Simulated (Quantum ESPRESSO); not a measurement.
# Monolayer T-PtS2: surface electronic structure, part 5 of 7

Aim: the bands that angle-resolved photoemission would see on monolayer T-PtS2, and the vacuum level. Spin–orbit coupling is left out of the bands unless a step names it.

Quantum ESPRESSO 7.5; DFT, PBEsol, plane waves, ultrasoft GBRV pseudopotentials, scalar-relativistic.

So far, gap on the k-mesh (eV): step 2 (the crystal that the slab is cut from: self-consistent run) 0.775.

### 6. Self-consistent run

The self-consistent run comes first.

The input, scf.in:

```
&control
  calculation = 'scf'
  prefix = 'pes'
  outdir = './tmp'
  pseudo_dir = './pp'
  tprnfor = .true.
/
&system
  ibrav = 0
  nat = 3
  ntyp = 2
  ecutwfc = 40.0
  ecutrho = 200.0
  occupations = 'smearing'
  nbnd = 22
  smearing = 'fd'
  degauss = 0.00147
/
&electrons
  conv_thr = 1.8e-08
  mixing_beta = 0.3
  electron_maxstep = 120
  mixing_mode = 'local-TF'
/
ATOMIC_SPECIES
S 32.0600 s_pbesol_v1.4.uspp.F.UPF
Pt 195.0840 pt_pbesol_v1.4.uspp.F.UPF
CELL_PARAMETERS angstrom
 3.543200190 0.000000000 0.000000000
 -1.771600100 3.068499950 0.000000000
 0.000000000 0.000000000 17.287617430
ATOMIC_POSITIONS crystal
S 0.333333330 0.666666670 0.569855940
Pt 0.000000000 0.000000000 0.500000000
S 0.666666670 0.333333330 0.430144060
K_POINTS automatic
12 12 1 0 0 0
```

Run with:

```sh
OMP_NUM_THREADS=1 mpirun -n 4 pw.x -nk 4 -in scf.in > scf.out
```

Log:

```text
[banner, memory and clock lines left out]
Program PWSCF v.7.5 starts

          URL

     Message from routine setup:
     using ibrav=0 with symmetry is DISCOURAGED, use correct ibrav instead

     G-vector sticks info

     bravais-lattice index     =            0
     lattice parameter (alat)  =       6.6957  a.u.
     unit-cell volume          =    1268.3922 (a.u.)^3
     number of atoms/cell      =            3
     number of atomic types    =            2
     number of electrons       =        28.00
     number of Kohn-Sham states=           22
     kinetic-energy cutoff     =      40.0000  Ry
     charge density cutoff     =     200.0000  Ry
     scf convergence threshold =      1.8E-08
     mixing beta               =       0.3000
     number of iterations used =            8  local-TF  mixing
     Exchange-correlation= SLA  PW   PSX  PSC
                           (   1   4  10   8   0   0   0)

     celldm(1)=   6.695678  celldm(2)=   0.000000  celldm(3)=   0.000000
     celldm(4)=   0.000000  celldm(5)=   0.000000  celldm(6)=   0.000000

     crystal axes: (cart. coord. in units of alat)
               a(1) = (   1.000000   0.000000   0.000000 )
               a(2) = (  -0.500000   0.866025   0.000000 )
               a(3) = (   0.000000   0.000000   4.879097 )

     reciprocal axes: (cart. coord. in units 2 pi/alat)
               b(1) = (  1.000000  0.577351 -0.000000 )
               b(2) = (  0.000000  1.154701  0.000000 )
               b(3) = (  0.000000 -0.000000  0.204956 )

     PseudoPot. # 1 for S  read from file:
     ./pp/s_pbesol_v1.4.uspp.F.UPF
     Pseudo is Ultrasoft + core correction, Zval =  6.0
     Generated by new atomic code, or converted to UPF format
     Using radial grid of  907 points,  6 beta functions with:
                l(1) =   0
                l(2) =   0
                l(3) =   1
                l(4) =   1
                l(5) =   2
                l(6) =   2
     Q(r) pseudized with  8 coefficients,  rinner =    1.300   1.300   1.300
                                                       1.300   1.300

     PseudoPot. # 2 for Pt read from file:
     ./pp/pt_pbesol_v1.4.uspp.F.UPF
     Pseudo is Ultrasoft + core correction, Zval = 16.0
     Generated by new atomic code, or converted to UPF format
     Using radial grid of  985 points,  6 beta functions with:
                l(1) =   0
                l(2) =   0
                l(3) =   1
                l(4) =   1
                l(5) =   2
                l(6) =   2
     Q(r) pseudized with  8 coefficients,  rinner =    1.300   1.300   1.300
                                                       1.300   1.300

     atomic species   valence    mass     pseudopotential
     S                 6.00    32.06000     S ( 1.00)
     Pt               16.00   195.08400     Pt( 1.00)

     12 Sym. Ops., with inversion, found

   Cartesian axes

     site n.     atom                  positions (alat units)
         1        S      tau(   1) = (  -0.0000000   0.5773500   2.7803824  )
         2        Pt     tau(   2) = (   0.0000000   0.0000000   2.4395485  )
         3        S      tau(   3) = (   0.5000000   0.2886750   2.0987146  )

     number of k points=    19  Fermi-Dirac smearing, width (Ry)=  0.0015
                       cart. coord. in units 2pi/alat
        k(    1) = (   0.0000000   0.0000000   0.0000000), wk =   0.0138889
        k(    2) = (   0.0000000   0.0962251   0.0000000), wk =   0.0833333
        k(    3) = (   0.0000000   0.1924502   0.0000000), wk =   0.0833333
        k(    4) = (   0.0000000   0.2886753   0.0000000), wk =   0.0833333
        k(    5) = (   0.0000000   0.3849004   0.0000000), wk =   0.0833333
        k(    6) = (   0.0000000   0.4811254   0.0000000), wk =   0.0833333
        k(    7) = (   0.0000000  -0.5773505   0.0000000), wk =   0.0416667
        k(    8) = (   0.0833333   0.1443376   0.0000000), wk =   0.0833333
        k(    9) = (   0.0833333   0.2405627   0.0000000), wk =   0.1666667
        k(   10) = (   0.0833333   0.3367878   0.0000000), wk =   0.1666667
        k(   11) = (   0.0833333   0.4330129   0.0000000), wk =   0.1666667
        k(   12) = (   0.0833333   0.5292380   0.0000000), wk =   0.1666667
        k(   13) = (   0.1666667   0.2886753   0.0000000), wk =   0.0833333
        k(   14) = (   0.1666667   0.3849004   0.0000000), wk =   0.1666667
        k(   15) = (   0.1666667   0.4811254   0.0000000), wk =   0.1666667
        k(   16) = (   0.1666667   0.5773505   0.0000000), wk =   0.0833333
        k(   17) = (   0.2500000   0.4330129   0.0000000), wk =   0.0833333
        k(   18) = (   0.2500000   0.5292380   0.0000000), wk =   0.1666667
        k(   19) = (   0.3333333   0.5773505   0.0000000), wk =   0.0277778

     Dense  grid:    60507 G-vectors     FFT dimensions: (  32,  32, 150)

     Smooth grid:    43457 G-vectors     FFT dimensions: (  27,  27, 135)

     Initial potential from superposition of free atoms

     starting charge      27.4999, renormalised to      28.0000

     negative rho (up, down):  1.787E-01 0.000E+00
     Starting wfcs are   20 randomized atomic wfcs +    2 random wfcs

     per-process dynamical memory:    52.7 Mb

     Self-consistent Calculation

     iteration #  1     ecut=    40.00 Ry     beta= 0.30
     Davidson diagonalization with overlap
     ethr =  1.00E-02,  avg # of iterations =  8.6

     negative rho (up, down):  1.686E-01 0.000E+00

     total energy              =    -258.78812797 Ry
     estimated scf accuracy    <       2.30712827 Ry

     iteration #  2     ecut=    40.00 Ry     beta= 0.30
     Davidson diagonalization with overlap
     ethr =  8.24E-03,  avg # of iterations =  1.0

     negative rho (up, down):  1.638E-01 0.000E+00

     total energy              =    -258.47539079 Ry
     estimated scf accuracy    <       0.94029446 Ry

     iteration #  3     ecut=    40.00 Ry     beta= 0.30
     Davidson diagonalization with overlap
     ethr =  3.36E-03,  avg # of iterations =  2.0

     negative rho (up, down):  1.740E-01 0.000E+00

     total energy              =    -258.65673322 Ry
     estimated scf accuracy    <       0.02318710 Ry

     iteration #  4     ecut=    40.00 Ry     beta= 0.30
     Davidson diagonalization with overlap
     ethr =  8.28E-05,  avg # of iterations =  7.5

     negative rho (up, down):  1.857E-01 0.000E+00

     total energy              =    -258.66225166 Ry
     estimated scf accuracy    <       0.01078213 Ry

     iteration #  5     ecut=    40.00 Ry     beta= 0.30
     Davidson diagonalization with overlap
     ethr =  3.85E-05,  avg # of iterations =  2.3

     negative rho (up, down):  1.840E-01 0.000E+00

     total energy              =    -258.66195565 Ry
     estimated scf accuracy    <       0.00274569 Ry

     iteration #  6     ecut=    40.00 Ry     beta= 0.30
     Davidson diagonalization with overlap
     ethr =  9.81E-06,  avg # of iterations =  4.7

     negative rho (up, down):  1.775E-01 0.000E+00

     total energy              =    -258.66207710 Ry
     estimated scf accuracy    <       0.00122099 Ry

     iteration #  7     ecut=    40.00 Ry     beta= 0.30
     Davidson diagonalization with overlap
     ethr =  4.36E-06,  avg # of iterations =  7.6

     negative rho (up, down):  1.774E-01 0.000E+00

     total energy              =    -258.66220534 Ry
     estimated scf accuracy    <       0.00032817 Ry

     iteration #  8     ecut=    40.00 Ry     beta= 0.30
     Davidson diagonalization with overlap
     ethr =  1.17E-06,  avg # of iterations =  5.4

     negative rho (up, down):  1.721E-01 0.000E+00

     total energy              =    -258.66188060 Ry
     estimated scf accuracy    <       0.00054270 Ry

     iteration #  9     ecut=    40.00 Ry     beta= 0.30
     Davidson diagonalization with overlap
     ethr =  1.17E-06,  avg # of iterations =  9.3

     negative rho (up, down):  1.700E-01 0.000E+00

     total energy              =    -258.66195163 Ry
     estimated scf accuracy    <       0.00003333 Ry

     iteration # 10     ecut=    40.00 Ry     beta= 0.30
     Davidson diagonalization with overlap
     ethr =  1.19E-07,  avg # of iterations =  5.7

     negative rho (up, down):  1.684E-01 0.000E+00

     total energy              =    -258.66189250 Ry
     estimated scf accuracy    <       0.00014437 Ry

     iteration # 11     ecut=    40.00 Ry     beta= 0.30
     Davidson diagonalization with overlap
     ethr =  1.19E-07,  avg # of iterations =  6.6

     negative rho (up, down):  1.684E-01 0.000E+00

     total energy              =    -258.66191094 Ry
     estimated scf accuracy    <       0.00000263 Ry

     iteration # 12     ecut=    40.00 Ry     beta= 0.30
     Davidson diagonalization with overlap
     ethr =  9.41E-09,  avg # of iterations =  1.7

     negative rho (up, down):  1.684E-01 0.000E+00

     total energy              =    -258.66191069 Ry
     estimated scf accuracy    <       0.00000159 Ry

     iteration # 13     ecut=    40.00 Ry     beta= 0.30
     Davidson diagonalization with overlap
     ethr =  5.67E-09,  avg # of iterations =  2.0

     negative rho (up, down):  1.685E-01 0.000E+00

     End of self-consistent calculation

          k = 0.0000 0.0000 0.0000 (  5393 PWs)   bands (ev):

   -54.5521 -54.5521 -54.4395 -15.8865 -13.4465  -7.4520  -7.4520  -6.9865
    -4.6498  -4.6498  -2.4000  -2.3315  -1.9305  -1.9305   1.6987   1.6987
     3.7710   4.0418   4.5845   4.6200   6.1105   6.4701

          k = 0.0000 0.0962 0.0000 (  5433 PWs)   bands (ev):

   -54.5537 -54.5525 -54.4393 -15.7952 -13.4726  -7.4366  -7.3945  -6.9067
    -4.7866  -4.7234  -2.8345  -2.1864  -1.8876  -1.7227   1.2354   1.5690
     3.9525   4.2894   4.7971   4.8800   6.1613   6.5410

          k = 0.0000 0.1925 0.0000 (  5420 PWs)   bands (ev):

   -54.5577 -54.5536 -54.4388 -15.5325 -13.5439  -7.3769  -7.2394  -6.6819
    -5.2286  -4.8726  -3.3978  -1.8861  -1.8702  -1.6560   0.4408   1.3305
     4.3806   4.6940   5.1708   5.2776   6.1592   6.7557

          k = 0.0000 0.2887 0.0000 (  5418 PWs)   bands (ev):

   -54.5633 -54.5550 -54.4381 -15.1347 -13.6399  -7.2848  -7.0435  -6.4284
    -5.8138  -4.9502  -3.7180  -2.0782  -2.0512  -1.7677   0.1552   1.2254
     4.5080   5.0107   5.2818   5.9031   6.6408   7.0125

          k = 0.0000 0.3849 0.0000 (  5420 PWs)   bands (ev):

   -54.5689 -54.5564 -54.4374 -14.6780 -13.7290  -7.4661  -6.8924  -6.4686
    -5.7153  -4.8189  -3.8216  -2.8243  -2.5569  -2.0644   0.5609   1.2963
     4.0340   5.6838   5.8795   6.1169   6.8008   7.5660

          k = 0.0000 0.4811 0.0000 (  5422 PWs)   bands (ev):

   -54.5730 -54.5574 -54.4368 -14.3028 -13.7713  -7.9880  -6.8274  -6.1554
    -5.4695  -4.4329  -3.7729  -3.4676  -3.1882  -2.5941   1.0627   1.4141
     3.8812   5.2923   6.5809   6.7237   7.5880   7.9483

          k = 0.0000-0.5774 0.0000 (  5454 PWs)   bands (ev):

   -54.5746 -54.5578 -54.4366 -14.1689 -13.7636  -8.2287  -6.8145  -5.7968
    -5.5688  -3.9305  -3.8559  -3.7735  -3.3705  -3.0492   1.2752   1.4657
     3.9071   5.0120   6.8164   7.4659   7.9548   8.0359

          k = 0.0833 0.1443 0.0000 (  5435 PWs)   bands (ev):

   -54.5564 -54.5533 -54.4390 -15.6181 -13.5213  -7.3949  -7.2914  -6.7550
    -4.9787  -4.9370  -3.2708  -1.9618  -1.8511  -1.6470   0.7259   1.2671
     4.2555   4.5781   5.1296   5.3997   6.0055   6.6656

          k = 0.0833 0.2406 0.0000 (  5415 PWs)   bands (ev):

[...]
4.7399   4.9762   5.3333   5.6943   6.3675   6.8838

          k = 0.0833 0.3368 0.0000 (  5417 PWs)   bands (ev):

[...]
4.5650   5.4386   5.6421   6.3186   6.7201   7.3470

          k = 0.0833 0.4330 0.0000 (  5414 PWs)   bands (ev):

[...]
4.1963   5.8274   6.2636   6.4757   7.2294   7.8318

          k = 0.0833 0.5292 0.0000 (  5420 PWs)   bands (ev):

[...]
4.1130   5.4515   6.8730   7.2429   7.8610   7.9212

          k = 0.1667 0.2887 0.0000 (  5401 PWs)   bands (ev):

[...]
5.2193   5.3756   5.4704   6.2892   6.6709   7.2954

          k = 0.1667 0.3849 0.0000 (  5408 PWs)   bands (ev):

[...]
4.9567   5.8416   6.0870   6.9487   7.1377   7.5645

          k = 0.1667 0.4811 0.0000 (  5418 PWs)   bands (ev):

[...]
4.7006   6.1796   6.7653   7.1438   7.6894   8.1889

          k = 0.1667 0.5774 0.0000 (  5424 PWs)   bands (ev):

   -54.5727 -54.5613 -54.4364 -14.0313 -13.7958  -7.9215  -6.9364  -5.9653
    -5.3654  -5.0710  -4.0058  -3.9458  -2.7708  -2.4245   0.7198   1.0535
     4.6468   6.1528   7.2637   7.4754   7.6429   8.3219

          k = 0.2500 0.4330 0.0000 (  5413 PWs)   bands (ev):

   -54.5704 -54.5620 -54.4366 -14.1396 -13.8216  -7.4362  -6.9692  -6.3911
    -5.4659  -5.4023  -3.8567  -3.5393  -2.9078  -1.8712   0.2976   0.9980
     5.2139   6.0287   6.8867   7.6603   7.7208   7.9560

          k = 0.2500 0.5292 0.0000 (  5414 PWs)   bands (ev):

   -54.5706 -54.5643 -54.4364 -13.9311 -13.8336  -7.5487  -6.9871  -6.5098
    -5.2667  -5.2480  -4.1042  -3.8861  -2.6789  -2.1687   0.4194   0.8580
     5.1907   6.6599   7.2770   7.6795   8.1097   8.2752

          k = 0.3333 0.5774 0.0000 (  5409 PWs)   bands (ev):

   -54.5679 -54.5679 -54.4363 -13.8459 -13.8459  -7.2147  -7.0066  -7.0066
    -5.1742  -5.1742  -4.2411  -3.9616  -2.3794  -2.3794   0.5565   0.5565
     5.3540   7.3866   7.3867   7.7394   7.7564   8.5216

     the Fermi energy is    -0.7036 ev

!    total energy              =    -258.66191105 Ry
     estimated scf accuracy    <       0.00000001 Ry
     smearing contrib. (-TS)   =       0.00000000 Ry
     internal energy E=F+TS    =    -258.66191105 Ry

     The total energy is F=E-TS. E is the sum of the following terms:
     one-electron contribution =    -965.04653524 Ry
     hartree contribution      =     485.68653653 Ry
     xc contribution           =     -73.32852335 Ry
     ewald contribution        =     294.02661101 Ry

     convergence has been achieved in  13 iterations

     negative rho (up, down):  1.685E-01 0.000E+00

     Forces acting on atoms (cartesian axes, Ry/au):

     atom    1 type  1   force =     0.00000000    0.00000000    0.00196845
     atom    2 type  2   force =     0.00000000    0.00000000    0.00000000
     atom    3 type  1   force =     0.00000000   -0.00000000   -0.00196845

     Total force =     0.002784     Total SCF correction =     0.000084

     XML data file, charge density, pseudopotentials, collected wavefunctions

                                        0.00s GPU  (     336 calls)
```

Wall time 14 s (4 MPI ranks of Intel Xeon 6975P-C (Granite Rapids), shared host); 54 s of CPU time.

This step gave:

```yaml
free_energy: -3519.2746 eV
fermi_energy: -0.7036 eV
gap_on_the_k_mesh: 1.770 eV
```

### 7. Planar potential and vacuum level

pp.x writes the bare plus Hartree potential and average.x takes its planar mean, whose flat part in the vacuum is the vacuum level.

The input, pp.in:

```
&inputpp
  prefix = 'pes'
  outdir = './tmp'
  filplot = 'v.dat'
  plot_num = 11
/
```

The input, average.in:

```
1
v.dat
1.0
400
3
3.779
```

Run with:

```sh
OMP_NUM_THREADS=1 pp.x -in pp.in > pp.out
OMP_NUM_THREADS=1 average.x < average.in > average.out
```

Log:

```text
[banner, memory and clock lines left out]
Program POST-PROC v.7.5 starts

          URL

     ./tmp/pes.save/

     IMPORTANT: XC functional enforced from input :
     Exchange-correlation= PBESOL
                           (   1   4  10   8   0   0   0)
     Any further DFT definition will be discarded
     Please, verify this is what you really want

     G-vector sticks info

     negative rho (up, down):  1.685E-01 0.000E+00

     Calling punch_plot, plot_num =  11
     Writing data to file  v.dat
     Message from routine chdens:
     namelist plot not found or invalid, exiting
```

The job ended after 2.6 s (1 MPI rank).

This step gave:

* ionisation potential, upper face: 6.341 eV
* upper vacuum level less the lowest empty level (Kohn–Sham affinity): 4.571 eV
* ionisation potential, lower face: 6.341 eV

From the valence-band maximum. The planar mean, electrostatic potential by z:

z (Å), planar mean, electrostatic potential (eV) and a bar from the least value:
```
      0.0        6.3 ##############################
      0.5        6.3 ##############################
      1.0        6.3 ##############################
      1.5        6.3 ##############################
      2.0        6.3 ##############################
      2.5        6.3 ##############################
      3.0        6.3 ##############################
      3.5        6.3 ##############################
      4.0        6.3 ##############################
      4.5        6.3 ##############################
      5.0        6.3 ##############################
      5.5        6.2 ##############################
      6.0        5.9 #############################
      6.5        4.0 ###########################
      7.0       -3.6 ################
      7.5      -10.6 #####
      8.0       -9.1 #######
      8.5      -14.2 
      9.0      -12.4 ###
      9.5       -9.2 #######
     10.0       -9.1 #######
     10.5        0.8 ######################
     11.0        5.1 ############################
     11.5        6.1 ##############################
     12.0        6.3 ##############################
     12.5        6.3 ##############################
     13.0        6.3 ##############################
     13.5        6.3 ##############################
     14.0        6.3 ##############################
     14.5        6.3 ##############################
     15.0        6.3 ##############################
     15.5        6.3 ##############################
     16.0        6.3 ##############################
     16.5        6.3 ##############################
     17.0        6.3 ##############################
```

[end of part 5 of 7]

[Logs are printed without paths, hosts, clocks, repeated set-up lines and the standing remarks that a program may print on its own settings, such as how far it seeks lower states.]

[Hosts, paths, dates, database ids (printed as entryN), source tags and the programs' standing remarks are cut or masked in the printed files.]

[Maps of the electrostatic potential energy from the unnamed code leave out the sawtooth potential of an applied field or a dipole correction, so their vacuum need not be flat; work functions include it.]
